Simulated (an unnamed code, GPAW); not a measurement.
## GeI2 (model structure): what the settings do to the optical spectrum

How far do the settings move the optical read-outs of GeI2 (model structure)? The structure is a model built here, which may or may not match a known phase. The cell is first relaxed with the unnamed code.

Calculated with GPAW 26.7.0; DFT, PBE, plane-wave PAW (GPAW data sets), scalar-relativistic, RPA, optical limit.

**1. The starting structure**

The cell holds 3 atoms: 2 I and 1 Ge. Its edges and angles: a = 4.306 Å, b = 4.306 Å, c = 30.816 Å, α = 90.0°, β = 90.0°, γ = 120.0°. All Pb replaced by Ge in a single layer of PbI2. Vacuum lies along c. The height across the vacuum is the one that the program set for its solve, not the one typed.

**2. Relaxation**

Spectra hang on bond lengths, so the cell is first brought to its minimum.

This step: DFT, PBE, plane-wave PAW, default files, scalar-relativistic, relaxation (unnamed code).

File input.yaml:

```yaml
crystal:
  lattice:
    - [4.3055051896, -2.9e-09, 0.0]
    - [-2.1527525923, 3.7286768718, 0.0]
    - [0.0, 0.0, 19.712828]
  atoms:
    - { symbol: I, position: [0.3333333333, 0.6666666667, 0.41102439] }
    - { symbol: I, position: [0.6666666667, 0.3333333333, 0.58897561] }
    - { symbol: Ge, position: [0.0, 0.0, 0.5] }
  periodic: [true, true, false]
kpoints:
  mp_grid: { grid: [6, 6, 1] }
scf:
  occupations: { method: fermi_dirac, width: 0.05 }
hamiltonian:
  xc: pbe
output:
  forces: true
  stress: true
  write_density: true
  write_potential: true
  elf: true
  volumetric_format: npy
relax:
  f_tol: 0.02
  max_steps: 50
  cell: {}
```

The run is started by

```sh
$ dft run input.yaml --threads 1 --pin off --max-ram 4096MiB --backend cpu --events-out ev --progress --plain --runs-dir out
```

Numbers of over 12 decimals in the logs are rounded to 6 here.

The log of the run:

```text
[...]
F+E_penalty+E_count = -19321.83347699 eV   max|allowed force component| = 1.663e-2 eV/Å   (the final SCF, on the basis selected at the relaxed cell)
  cell:  # Å, volume = 494.7979 Å³
    - [4.305877, -2.893625325999496e-9, 0]
    - [-2.152938, 3.728999, 0]
    - [0, 0, 30.815844]
  atoms:
    - { symbol: I, position: [0.333333, 0.666667, 0.263466] }
    - { symbol: I, position: [0.666667, 0.333333, 0.376231] }
    - { symbol: Ge, position: [0, 0, 0.319849] }
[key lines of the parts left out:]
SCF converged after 7 iterations
Free energy (F): -19321.833477 eV
Fermi energy:    -4.888336 eV
P = ½ c Tr σ = 0.0047 N/m
```

Run time: 18 s. Hardware: 1 thread of Arm Neoverse V2, shared host; peak memory 0.6 GiB.

With the open boundary the program solves in a cell lengthened to 30.8 Å along the normal; volumes below are of that cell.

The steps of the relaxation:

```
step  energy less that of the first step (eV)  largest force component (eV/Å)  volume (Å³)
   1                                   0.0000                          0.0486       494.71
   2                                  -0.0005                          0.0166       494.80
  3*                                  -0.0005                          0.0166       494.80
```

Relaxation steps marked * repeat the geometry before them on a plane-wave basis chosen anew for their cell, so energy and pressure can jump there.

Forces are held to the 12 operations that the run works with; a distortion that breaks them can't arise in this run.

```csv
cell as run,before,after,change
a (Å),4.306,4.306,+0.0 %
b (Å),4.306,4.306,+0.0 %
```

The atoms that moved most (Å, along periodic axes as changes of fractional coordinates times the final cell, across vacuum about the mean position):

```
atom     dx     dy      dz  length
  I1  0.000  0.000   0.016   0.016
  I2  0.000  0.000  -0.016   0.016
```

Final coordinates:

```
I Ge
1.0
     4.30588    0.00000    0.00000
    -2.15294    3.72900    0.00000
     0.00000    0.00000   30.81584
I Ge
2 1
Direct
  0.33333 0.66667 0.26347
  0.66667 0.33333 0.37623
  0.00000 0.00000 0.31985
```

**3. Ground state**

The self-consistent density comes first; it also tells whether there is a gap, which decides the occupations and the need for a Drude term.

This step: DFT, PBE, plane-wave PAW (GPAW data sets), scalar-relativistic, ground state (GPAW 26.7.0).

The cell differs from the one that the last finished run ended in (c 30.816 → 19.713 Å).

File gs.py:

```python
from ase import Atoms
from ase.dft.bandgap import bandgap
from gpaw import GPAW, PW, FermiDirac

atoms = Atoms(['I', 'I', 'Ge'],
              cell=[[4.305876793831, -0.000000002893, 0.000000000000],
                    [-2.152938394410, 3.728998690470, 0.000000000000],
                    [0.000000000000, 0.000000000000, 19.712828000000]],
              scaled_positions=[[0.333333333333, 0.666666666667, 0.411860737400],
                                [0.666666666667, 0.333333333333, 0.588139262600],
                                [1.000000000000, 0.000000000000, 0.500000000000]],
              pbc=[True, True, False])
atoms.calc = GPAW(mode=PW(450), xc='PBE', kpts={'size': (6, 6, 1), 'gamma': True},
                  occupations=FermiDirac(0.05), maxiter=150, txt='gs.txt')
print('energy (eV)', atoms.get_potential_energy())
print('Fermi level (eV)', atoms.calc.get_fermi_level())
print('valence electrons', atoms.calc.get_number_of_electrons())
print('gap (eV)', bandgap(atoms.calc, output=None)[0])
print('direct gap (eV)', bandgap(atoms.calc, direct=True, output=None)[0])
atoms.calc.write('gs.gpw')
```

The run is started by

```sh
$ OMP_NUM_THREADS=1 python gs.py
```

The log of the run:

```text
__  _  _
 | _ |_)|_||  |
 |__||  | ||/\| - 26.7.0

Versions:
  Python: 3.12.14
  ASE:    3.29.0
  Numpy:  2.5.5
  Scipy:  1.18.1
  Libxc:  7.0.0

Input parameters:
  mode=PW(ecut=450.000000),
  kpts=MonkhorstPack(size=(6, 6, 1), gamma=True),
  maxiter=150,
  occupations=Occupations(name='fermi-dirac', width=0.05, fixmagmom=False),
  xc=XC(name='PBE')

Diagonalizing LCAO Hamiltonian
Converting LCAO to pw mode

[...]
|         10 |        -0.191 |     0.000 |
|         11 |        -0.191 |     0.000 |

Gap: 2.127 eV
Transition (v -> c):
  (s=0, k=1, n=8, [0.17, 0.00, 0.00]) -> (s=0, k=0, n=9, [0.00, 0.00, 0.00])
Direct/indirect transitions are different
Direct gap: 2.570 eV
Transition at: (s=0, k=1, n=8, [0.17, 0.00, 0.00])
vacuum-level: 3.039  # V

--- standard output ---
energy (eV) -8.552332
Fermi level (eV) -1.836312
valence electrons 18.0
gap (eV) 2.126668
direct gap (eV) 2.569844
[key lines of the parts left out:]
Converged in 9 steps
Free energy:      -8.552332
dipole moment: (-7.085504, -12.272453, 0.000784)  # |e|*Ang
```

Numbers from this step:

* energy: -8.552 eV
* Fermi energy: -1.836 eV
* gap on the k-mesh: 2.127 eV
* direct gap on the mesh: 2.570 eV
* electrons: 18

There is a gap, 2.13 eV on this mesh (points off the mesh can give less), so no carriers' term is needed.

**4. Bands for the response**

At the fixed density, many empty bands are solved on the mesh of the response, since the spectrum sums over them.

This step: DFT, PBE, plane-wave PAW (GPAW data sets), scalar-relativistic, bands at fixed density (GPAW 26.7.0).

File nscf.py:

```python
from ase.dft.bandgap import bandgap
from gpaw import GPAW, FermiDirac

calc = GPAW('gs.gpw').fixed_density(kpts={'size': (18, 18, 1), 'gamma': True}, nbands=61, convergence={'bands': 55},
                                    occupations=FermiDirac(0.001), txt='nscf.txt')
print('gap (eV)', bandgap(calc, output=None)[0])
print('direct gap (eV)', bandgap(calc, direct=True, output=None)[0])
print('top band over the Fermi level (eV)', min(calc.get_eigenvalues(kpt=k)[54] for k in range(len(calc.get_ibz_k_points()))) - calc.get_fermi_level())
calc.write('full.gpw', mode='all')
```

The run is started by

```sh
$ OMP_NUM_THREADS=1 python nscf.py
```

The log of the run:

```text
Diagonalizing LCAO Hamiltonian
Converting LCAO to pw mode
convergence criteria:
- Maximum integral of absolute [eigenst]ate change: 4e-08 eV^2 / valence electron
maximum number of iterations: 150

SCF iterations
|iter     |      energy | eigst |  dens |
|iter:   1||             | +3.75 |       |
|iter:   2||             | +2.34 |       |
|iter:   3||             | +1.30 |       |
[...]
|iter:  13||             | -6.71 |       |
|iter:  14||             | -7.26 |       |
|iter:  15||             | -7.56c|       |
SCF steps: 15
  __  _  _
 | _ |_)|_||  |
 |__||  | ||/\| - 26.7.0

Versions:
  Python: 3.12.14
  ASE:    3.29.0
  Numpy:  2.5.5
  Scipy:  1.18.1
  Libxc:  7.0.0

Input parameters:
  mode=PW(ecut=450.000000),
  convergence={'bands': 55},
  gpts=array([24, 24, 98]),
  kpts=MonkhorstPack(size=(18, 18, 1), gamma=True),
  maxiter=150,
  nbands=61,
  occupations=Occupations(name='fermi-dirac', width=0.001, fixmagmom=False),
  parallel={},
  xc=XC(name='PBE')

--- standard output ---
gap (eV) 2.096278
direct gap (eV) 2.552278
top band over the Fermi level (eV) 16.352635
```

This step gave:

```
gap on the k-mesh      : 2.096 eV
direct gap on the mesh : 2.552 eV
```

**5. Dielectric function, RPA**

Transitions between filled and empty bands, summed over the zone, give the optical response, so mesh, band count and broadening shape it.

The induced potential is part of this response.

This step: DFT, PBE, plane-wave PAW (GPAW data sets), scalar-relativistic, RPA, optical limit (GPAW 26.7.0).

File df.py:

```python
from gpaw.response.df import DielectricFunction

df = DielectricFunction('full.gpw', frequencies={'type': 'nonlinear', 'domega0': 0.03, 'omega2': 8},
                        ecut=80,
                        eta=0.15,
                        nbands=55,
                        truncation='2D',
                        txt='df.txt')
for direction in ['x', 'z']:
    df.get_polarizability(xc='RPA', direction=direction, filename=f'df_{direction}.csv')
```

The run is started by

```sh
$ OMP_NUM_THREADS=1 python df.py
```

The log of the run:

```text
Using integrator: PointIntegrator
NonLinearFrequencyDescriptor(from 0.000 to 31.899 eV, 402 points)
Nonperiodic BCs:  [False False  True]
Using integrator: PointIntegrator
NonLinearFrequencyDescriptor(from 0.000 to 31.899 eV, 402 points)
Nonperiodic BCs:  [False False  True]

Calculating chi0 body with:
    Ground state adapter containing:
    Number of spins: 1
    Number of kpoints: 324
    Number of irreducible kpoints: 37
    Number of completely occupied states: 9
    Number of partially occupied states: 9

    Linear response parametrization:
    q_c: [0.0, 0.0, 0.0]
[...]
Calculating chi0 optical extensions with:
    Ground state adapter containing:
    Number of spins: 1
    Number of kpoints: 324
    Number of irreducible kpoints: 37
    Number of completely occupied states: 9
    Number of partially occupied states: 9

    Linear response parametrization:
    Number of frequency points: 402
    Planewave cutoff: 80.0
    Number of bands: 55
    Number of planewaves: 527
    Broadening (eta): 0.15
Integrating chi0 head and wings.

Symmetries of q_c:
    Direct symmetries (Uq -> q): 12
    Indirect symmetries (TUq -> q): 0
In total 12 allowed symmetries.

37 groups of equivalent kpoints. 88.580247% reduction.

Integral kind: spectral function wings
```

Numbers from this step:

```
static polarisability along x : 3.525 Å
strongest absorbance peak     : 4.006 eV
peak absorbance               : 16.83 %
```

The absorbance of the free sheet, E ∥ x has structure finer than the step of the table below, so its rows give means over 0.5 eV, whole bins alone (the curve runs from 0 to 16.3 eV). Peaks (eV: height): 4.02: 16.8, 5.17: 13.9, 8.21: 8.38.

Values under the direct gap are tails of Lorentzian lines. The absorbance of the free sheet, E ∥ x by photon energy; means over each step:

photon energy (eV), absorbance of the free sheet, E ∥ x (%) and a bar:
```
      0.5        0.0 
      1.0        0.1 
      1.5        0.1 
      2.0        0.4 #
      2.5        2.1 ####
      3.0        8.3 ###############
      3.5       13.7 #########################
      4.0       16.2 ##############################
      4.5       13.6 #########################
      5.0       12.3 #######################
      5.5        7.7 ##############
      6.0        3.2 ######
      6.5        3.0 ######
      7.0        3.0 #####
      7.5        4.9 #########
      8.0        7.5 ##############
      8.5        7.3 ##############
      9.0        6.3 ############
      9.5        5.7 ###########
     10.0        6.4 ############
     10.5        6.1 ###########
     11.0        5.3 ##########
     11.5        5.6 ##########
     12.0        6.2 ###########
     12.5        4.8 #########
     13.0        3.9 #######
     13.5        3.5 #######
     14.0        3.3 ######
     14.5        3.0 #####
     15.0        2.6 #####
     15.5        2.6 #####
     16.0        3.9 #######
```

**6. Broadening, 0.02 eV**

Only the lines' width or shape changes, not the transitions.

File df.py:

```python
from gpaw.response.df import DielectricFunction

df = DielectricFunction('full.gpw', frequencies={'type': 'nonlinear', 'domega0': 0.03, 'omega2': 8},
                        ecut=80,
                        eta=0.02,
                        nbands=55,
                        truncation='2D',
                        txt='df.txt')
for direction in ['x']:
    df.get_polarizability(xc='RPA', direction=direction, filename=f'df_{direction}.csv')
```

The run is started by

```sh
$ OMP_NUM_THREADS=1 python df.py
```

The log of the run:

```text
Using integrator: PointIntegrator
NonLinearFrequencyDescriptor(from 0.000 to 31.899 eV, 402 points)
Nonperiodic BCs:  [False False  True]
Using integrator: PointIntegrator
NonLinearFrequencyDescriptor(from 0.000 to 31.899 eV, 402 points)
Nonperiodic BCs:  [False False  True]

Calculating chi0 body with:
    Ground state adapter containing:
    Number of spins: 1
    Number of kpoints: 324
    Number of irreducible kpoints: 37
    Number of completely occupied states: 9
    Number of partially occupied states: 9

    Linear response parametrization:
    q_c: [0.0, 0.0, 0.0]
[...]
Calculating chi0 optical extensions with:
    Ground state adapter containing:
    Number of spins: 1
    Number of kpoints: 324
    Number of irreducible kpoints: 37
    Number of completely occupied states: 9
    Number of partially occupied states: 9

    Linear response parametrization:
    Number of frequency points: 402
    Planewave cutoff: 80.0
    Number of bands: 55
    Number of planewaves: 527
    Broadening (eta): 0.02
Integrating chi0 head and wings.

Symmetries of q_c:
    Direct symmetries (Uq -> q): 12
    Indirect symmetries (TUq -> q): 0
In total 12 allowed symmetries.

37 groups of equivalent kpoints. 88.580247% reduction.

Integral kind: spectral function wings
```

Read-outs, printed or worked out from the files:

- static polarisability along x: 3.530 Å

The sum runs over mesh points 0.09 Å⁻¹ apart with no interpolation, so peaks are partly noise of the mesh and static values carry its error.

The absorbance of the free sheet has structure finer than the step of the table below, so its rows give means over 0.5 eV, whole bins alone (the curve runs from 0 to 16.3 eV). Peaks (eV: height): base run 4.02: 16.8, 5.17: 13.9, 8.21: 8.38; broadening, 0.02 eV 3.18: 15.0, 3.47: 18.0, 3.85: 19.8, 4.02: 22.9, 4.38: 17.2, 5.17: 21.6, 5.37: 16.0.

The runs together. Table of absorbance of the free sheet by photon energy; means over each step:

```
photon energy (eV)  base run (%)  broadening, 0.02 eV (%)
               0.5        0.0121                  0.00162
               1.0        0.0520                  0.00697
               1.5         0.149                   0.0201
               2.0         0.429                   0.0590
               2.5          2.07                     1.28
               3.0          8.31                     9.06
               3.5          13.7                     14.6
               4.0          16.2                     17.9
               4.5          13.6                     14.1
               5.0          12.3                     13.1
               5.5          7.68                     6.43
               6.0          3.25                     2.13
               6.5          3.02                     2.42
               7.0          2.96                     2.24
               7.5          4.87                     4.63
               8.0          7.55                     8.15
               8.5          7.33                     7.45
               9.0          6.34                     6.29
               9.5          5.71                     5.49
              10.0          6.40                     6.71
              10.5          6.14                     6.12
              11.0          5.35                     5.13
              11.5          5.58                     5.35
              12.0          6.21                     6.75
              12.5          4.79                     4.75
              13.0          3.85                     3.68
              13.5          3.52                     3.33
              14.0          3.27                     3.17
              14.5          2.95                     2.84
              15.0          2.56                     2.30
              15.5          2.64                     2.22
              16.0          3.89                     4.18
```

The static polarisability hardly moves (3.525 to 3.530 Å).

[end of part 1 of 2]

[Machine, clock and banner lines and Python warnings are left out of the logs.]

[Logs are printed without paths, hosts, clocks, repeated set-up lines and the standing remarks that a program may print on its own settings, such as how far it seeks lower states.]

[Hosts, paths, dates, database ids (printed as entryN), source tags and the programs' standing remarks are cut or masked in the printed files.]
